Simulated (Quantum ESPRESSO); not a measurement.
# CdS (Greenockite): zone-centre phonons

Which modes does CdS (Greenockite) have at the zone centre?

Main program and level: Quantum ESPRESSO 7.5; DFT PBEsol, scalar-relativistic, plane waves, GBRV ultrasoft pseudopotentials.

Most raw output is cut from this account.

The database entry behind the starting cell differs from later determinations by our own check (about 0.35 % long), so it need not match the best structure at ambient conditions.

## 1. Set-up

The structure is hexagonal, space group P6_3mc (No. 186). Conventional cell: a = 4.078 Å, b = 4.078 Å, c = 6.643 Å, α = 90.00°, β = 90.00°, γ = 120.00°. Nearest to Cd lie 4 S at 2.49 to 2.50 Å. S has 4 Cd at 2.49 to 2.50 Å nearest. Farther neighbours and most contacts between anions are not listed.

Coordinates:

```
Cd S
1.0
     4.07798    0.00000    0.00000
    -2.03899    3.53163    0.00000
     0.00000    0.00000    6.64324
Cd S
2 2
Direct
  0.33333 0.66667 0.99945
  0.66667 0.33333 0.49945
  0.33333 0.66667 0.37555
  0.66667 0.33333 0.87555
```

## 2. A first look

Before anything dear is run, a loose run with smearing shows whether this is a metal and how far the cell is from rest.

probe.in

```
&control
   calculation = 'scf'
   prefix = 'x'
   outdir = './tmp'
   pseudo_dir = './pseudo'
   tprnfor = .true.
   tstress = .true.
   verbosity = 'high'
/
&system
   ibrav = 4
   celldm(1) = 7.70625645
   celldm(3) = 1.62905407
   nat = 4
   ntyp = 2
   ecutwfc = 40.0
   ecutrho = 240.0
   occupations = 'smearing'
   smearing = 'gaussian'
   degauss = 0.01
/
&electrons
   conv_thr = 1.0d-07
   mixing_beta = 0.7
   electron_maxstep = 100
/
ATOMIC_SPECIES
 Cd    112.4140  Cd.upf
 S      32.0600  S.upf
ATOMIC_POSITIONS crystal
 Cd     0.333333333   0.666666667  -0.000554569
 Cd     0.666666667   0.333333333   0.499445431
 S      0.333333333   0.666666667   0.375554569
 S      0.666666667   0.333333333   0.875554569
K_POINTS automatic
 6 6 4 0 0 0
```

Command:

```sh
OMP_NUM_THREADS=1 mpirun -n 4 pw.x -nk 4 -in probe.in > probe.out
```

The job ended after 8.3 s (4 MPI ranks of Arm Neoverse V2, shared host; 33 s of CPU time).

Numbers from this step:

| Property | Result |
| --- | --- |
| volume per atom | 23.92 Å³ |
| pressure | 2.300 GPa |
| gap on the k-mesh | 1.127 eV |

A gap of 1.1 eV opens on this mesh, so the crystal is taken as an insulator; the start stands at 2.3 GPa.

## 3. Relaxing the cell and atoms

The relaxation runs at a cutoff a fifth above that of the response, since stress converges more slowly with the basis than frequencies do. Forces and stress are brought to rest with tight thresholds.

relax.in

```
&control
   calculation = 'vc-relax'
   prefix = 'x'
   outdir = './tmp'
   pseudo_dir = './pseudo'
   tprnfor = .true.
   tstress = .true.
   forc_conv_thr = 2.0d-05
   etot_conv_thr = 1.0d-07
   nstep = 40
/
&system
   ibrav = 4
   celldm(1) = 7.70625645
   celldm(3) = 1.62905407
   nat = 4
   ntyp = 2
   ecutwfc = 48
   ecutrho = 288.0
   occupations = 'fixed'
   nbnd = 20
/
&electrons
   conv_thr = 1.0d-11
   mixing_beta = 0.7
   electron_maxstep = 100
/
&ions
/
&cell
   press_conv_thr = 0.2
/
ATOMIC_SPECIES
 Cd    112.4140  Cd.upf
 S      32.0600  S.upf
ATOMIC_POSITIONS crystal
 Cd     0.333333333   0.666666667  -0.000554569
 Cd     0.666666667   0.333333333   0.499445431
 S      0.333333333   0.666666667   0.375554569
 S      0.666666667   0.333333333   0.875554569
K_POINTS automatic
 6 6 4 0 0 0
```

Command:

```sh
OMP_NUM_THREADS=1 mpirun -n 4 pw.x -nk 4 -in relax.in > relax.out
```

Elapsed: 2.5 min, on 4 MPI ranks.

Relaxation path:

```csv
step,energy less that of the first step (eV),largest force (eV/Å),pressure (GPa),volume (Å³)
1,0.0000,0.0003,2.30,95.68
2,-0.0133,0.0020,1.51,96.80
3,-0.0218,0.0033,0.69,98.05
4,-0.0242,0.0037,0.03,99.12
5,-0.0242,0.0034,0.00,99.16
6,-0.0242,0.0029,-0.01,99.17
7,-0.0242,0.0023,-0.01,99.18
8,-0.0242,0.0016,-0.01,99.18
9,-0.0242,0.0008,-0.01,99.18
10,-0.0242,0.0000,-0.01,99.17
11,-0.0242,0.0006,0.00,99.17
12,-0.0242,0.0004,0.00,99.16
13,-0.0281,0.0003,-0.09,99.16
```

```csv
"conventional cell, symmetrised",before,after,change
a (Å),4.078,4.129,+1.3 %
b (Å),4.078,4.129,+1.3 %
c (Å),6.643,6.716,+1.1 %
volume (Å³/atom),23.92,24.79,+3.6 %
```

The relaxed structure:

```xyz
4
Lattice="4.1291 0.0000 0.0000 -2.0646 3.5759 0.0000 0.0000 0.0000 6.7160" Properties=species:S:1:pos:R:3 pbc="T T T"
Cd    0.0000    2.3839   -0.0054
Cd    2.0646    1.1920    3.3527
S     0.0000    2.3839    2.5239
S     2.0646    1.1920    5.8819
```

The last row of the table of steps is pw.x's closing run on a basis chosen anew for the final cell, so its energy can jump.

This step gave:

| Item | Value |
| --- | --- |
| volume per atom | 24.79 Å³ |
| pressure | -0.09233 GPa |
| gap on the k-mesh | 1.055 eV |

The volume changes by +3.6 % from the cell with which this run began.

## 4. Ground state

Perturbation theory inherits every error of the wavefunctions, so the threshold is set near the limit of the arithmetic. With a gap, occupations are fixed, which also allows the response to an electric field.

scf.in

```
&control
   calculation = 'scf'
   prefix = 'x'
   outdir = './tmp'
   pseudo_dir = './pseudo'
   tprnfor = .true.
   tstress = .true.
/
&system
   ibrav = 4
   celldm(1) = 7.80288979
   celldm(3) = 1.62651014
   nat = 4
   ntyp = 2
   ecutwfc = 40.0
   ecutrho = 240.0
   occupations = 'fixed'
   nbnd = 20
/
&electrons
   conv_thr = 1.0d-12
   mixing_beta = 0.7
   electron_maxstep = 100
/
ATOMIC_SPECIES
 Cd    112.4140  Cd.upf
 S      32.0600  S.upf
ATOMIC_POSITIONS crystal
 Cd     0.333333333   0.666666667  -0.000799608
 Cd     0.666666667   0.333333333   0.499200392
 S      0.333333333   0.666666667   0.375799608
 S      0.666666667   0.333333333   0.875799608
K_POINTS automatic
 6 6 4 0 0 0
```

Command:

```sh
OMP_NUM_THREADS=1 mpirun -n 4 pw.x -nk 4 -in scf.in > scf.out
```

Wall time 13 s (4 MPI ranks).

This step gave:

```yaml
pressure: -0.084 GPa
gap_on_the_k_mesh: 1.054 eV
```

## 5. Zone-centre response

At q = 0 one unit cell holds all displacements; symmetry groups them into irreducible representations that are solved one by one. The response to a field gives ε∞ and the Born charges, which polar modes need.

ph.in

```
phonons
&inputph
   prefix = 'x'
   outdir = './tmp'
   fildyn = 'g.dyn'
   tr2_ph = 1.0d-18
   epsil = .true.
/
0.000000000000 0.000000000000 0.000000000000
```

Command:

```sh
OMP_NUM_THREADS=1 mpirun -n 4 ph.x -nk 4 -in ph.in > ph.out
```

Wall time 6.6 min (4 MPI ranks); 26 min of CPU time.

This step gave:

```
miss of the charge sum rule                                       : 0.1090 e
largest acoustic frequency at the zone centre before the sum rule : 9.09 cm⁻¹
highest optical zone-centre mode (no LO-TO term)                  : 296.7 cm⁻¹
lowest optical zone-centre mode                                   : 41.26 cm⁻¹
mean high-frequency dielectric constant                           : 7.382
largest Born charge in size (third of the trace)                  : 2.230 e
```

Born charge (rows field, columns displacement), before the sum rule (e), principal values of the symmetric part by kind of site:

```csv
atom,atoms with these values,low,middle,high,mean
Cd1,2,2.16,2.16,2.24,2.19
S3,2,-2.26,-2.22,-2.22,-2.23
```

In full for S3:

```
-2.22  0.00  0.00
 0.00 -2.22  0.00
 0.00  0.00 -2.26
```

High-frequency dielectric tensor:

```
7.44 0.00 0.00
0.00 7.44 0.00
0.00 0.00 7.26
```

The acoustic modes at Γ come out as far as 9.1 cm⁻¹ from zero, where they should vanish, a small numerical error; the Born charges miss their sum rule by 0.11 e, too much: mesh or cutoff is short for the field response.

## 6. Modes with the sum rule

A rigid shift of the crystal must cost nothing, but grids and finite bases break this; the acoustic sum rule is imposed before the matrix is diagonalised again. With Born charges the intensities follow, and the static dielectric tensor.

dynmat.in

```
&input
   fildyn = 'g.dyn'
   asr = 'crystal'
   fileig = 'dynmat.eig'
   lperm = .true.
/
```

Command:

```sh
dynmat.x -in dynmat.in > dynmat.out
```

Elapsed: 0.5 s, on 1 thread.

Read from the output:

* mean static dielectric constant: 10.92

Unit eigenvectors of the mass-weighted matrix after the sum rule; no LO-TO term. Modes at Γ, with each element's share of the kinetic energy:

```csv
mode,frequency (cm⁻¹),symmetry,Cd %,S %
1,0.0,acoustic,78,22
2,0.0,acoustic,78,22
3,0.0,acoustic,78,22
4,41.3,E2,83,17
5,41.3,E2,83,17
6,133.1,B1,97,3
7,229.6,A1,22,78
8,236.8,E1,22,78
9,236.8,E1,22,78
10,249.8,E2,17,83
11,249.8,E2,17,83
12,296.7,B1,3,97
```

Displacements in mode 4 (41.3 cm⁻¹), the largest set to 1:
```
Cd1  0.89  1.00  0.00
Cd2 -0.89 -1.00  0.00
S3  -0.75 -0.85  0.00
S4   0.75  0.85  0.00
```

Displacements in mode 11 (249.8 cm⁻¹), the largest set to 1:
```
Cd1  0.24  0.09  0.00
Cd2 -0.24 -0.09  0.00
S3   1.00  0.37  0.00
S4  -1.00 -0.37  0.00
```

Degenerate modes summed, no LO-TO term. Lines of the infrared spectrum (strongest = 100):

```csv
position (cm⁻¹),lines merged,label,"IR intensity, relative"
41,2,E2,0.0
133,1,B1,0.0
230,1,A1,53
237,2,E1,100
250,2,E2,0.0
297,1,B1,0.0
```

Static dielectric tensor (ions relaxed, fixed cell):

```
10.84  0.00  0.00
 0.00 10.84  0.00
 0.00  0.00 11.09
```

The rule also moves an optical mode by 0.4 cm⁻¹.

## 7. A frozen mode

The atoms are moved along one mode, by 0.015 Å at most in any Cartesian component, and the restoring forces give its frequency without the response code: a check of the response kernel of this functional.

frozen.in

```
&control
   calculation = 'scf'
   prefix = 'x'
   outdir = './tmp'
   pseudo_dir = './pseudo'
   tprnfor = .true.
/
&system
   ibrav = 4
   celldm(1) = 7.80288979
   celldm(3) = 1.62651014
   nat = 4
   ntyp = 2
   ecutwfc = 40.0
   ecutrho = 240.0
   occupations = 'fixed'
   nbnd = 20
/
&electrons
   conv_thr = 1.0d-11
   mixing_beta = 0.7
   electron_maxstep = 100
/
ATOMIC_SPECIES
 Cd    112.4140  Cd.upf
 S      32.0600  S.upf
ATOMIC_POSITIONS crystal
 Cd     0.333333333   0.666666667  -0.001004304
 Cd     0.666666667   0.333333333   0.499405088
 S      0.333333333   0.666666667   0.378033067
 S      0.666666667   0.333333333   0.873566150
K_POINTS automatic
 6 6 4 0 0 0
```

Command:

```sh
OMP_NUM_THREADS=1 mpirun -n 4 pw.x -nk 4 -in frozen.in > frozen.out
```

It took 12 s on 4 MPI ranks.

Numbers from this step:

| Item | Value |
| --- | --- |
| frequency from the forces | 296.7 cm⁻¹ |
| frequency from linear response | 296.7 cm⁻¹ |

The forces give 296.7 cm⁻¹ against 296.7 cm⁻¹ from linear response after the sum rule.

## 8. A frozen mode

Changes to frozen.in since step 7:

```diff
@@ -27,6 +27,6 @@
 ATOMIC_POSITIONS crystal
- Cd     0.333333333   0.666666667  -0.001004304
- Cd     0.666666667   0.333333333   0.499405088
- S      0.333333333   0.666666667   0.378033067
- S      0.666666667   0.333333333   0.873566150
+ Cd     0.338650510   0.670861397  -0.000799608
+ Cd     0.661349490   0.329138603   0.499200392
+ S      0.328828334   0.663111581   0.375799608
+ S      0.671171666   0.336888419   0.875799608
 K_POINTS automatic
```

Elapsed: 25 s, on 4 MPI ranks; 100 s of CPU time.

Read from the output:

| Property | Result |
| --- | --- |
| gap on the k-mesh | 1.052 eV |
| frequency from the forces | 41.3 cm⁻¹ |
| frequency from linear response | 41.3 cm⁻¹ |

The forces give 41.3 cm⁻¹ against 41.3 cm⁻¹ from linear response after the sum rule.

## 9. Modes along a direction of q (0 0 1)

A longitudinal polar mode sets up a macroscopic field that stiffens it; the term hangs on the direction from which q goes to zero.

dynmat.in

```
&input
   fildyn = 'g.dyn'
   asr = 'crystal'
   fileig = 'dynmat.eig'
   q(1) = 0.0
   q(2) = 0.0
   q(3) = 1.0
/
```

Command:

```sh
dynmat.x -in dynmat.in > dynmat.out
```

Elapsed: 0.49 s, on 1 thread.

This step gave:

| Property | Result |
| --- | --- |
| highest mode moved by the LO-TO term | 283.7 cm⁻¹ |

Zone-centre frequencies as printed; negative means imaginary. Modes:

```csv
mode,frequency (cm⁻¹)
1,0
2,0
3,0
4,41.26
5,41.26
6,133.1
7,236.8
8,236.8
9,249.8
10,249.8
11,283.7
12,296.7
```

The field moves one mode, from 230 to 284 cm⁻¹; the others stay.

## 10. Summary of results

```yaml
space_group_after_relaxation: P6_3mc
volume_per_atom: 24.8 Å³
gap_on_the_k_mesh: 1.05 eV
highest_optical_zone_centre_mode_no_lo_to_term: 296.7 cm⁻¹
lowest_optical_zone_centre_mode: 41.3 cm⁻¹
highest_mode_moved_by_the_lo_to_term_probably_not_converged_in_the_k_mesh: 283.7 cm⁻¹
mean_high_frequency_dielectric_constant_probably_not_converged_in_the_k_mesh: 7.38
largest_born_charge_in_size_third_of_the_trace_probably_not_converged_in_the_k_mesh: 2.23 e
mean_static_dielectric_constant_probably_not_converged_in_the_k_mesh: 10.9
imaginary_optical_modes_at_the_zone_centre_no_q_mesh_in_this_session: none
```

At the PBEsol level the optical modes of CdS (Greenockite) at the zone centre (no LO-TO term) run from 41 to 297 cm⁻¹. Along the directions run, the highest mode that the macroscopic field moves lies at 284 cm⁻¹. Lattice motion raises the mean dielectric constant from 7.382 to 10.92. The Born charges miss their sum rule by 0.11 e, a sign that the k mesh or the cutoff is short for the field response. ε∞, the Born charges and what follows from them are probably not converged in the k mesh. Of the 9 optical modes, 4 are Raman active alone, 2 are silent and 3 are both infrared and Raman active. These are harmonic frequencies at zero temperature: anharmonic shifts and linewidths and thermal expansion are left out.

[Host names and launcher messages were left out of these logs when they were recorded.]

[Logs are printed without paths, hosts, clocks, repeated set-up lines and the standing remarks that a program may print on its own settings, such as how far it seeks lower states.]

[Hosts, paths, dates, database ids (printed as entryN), source tags and the programs' standing remarks are cut or masked in the printed files.]
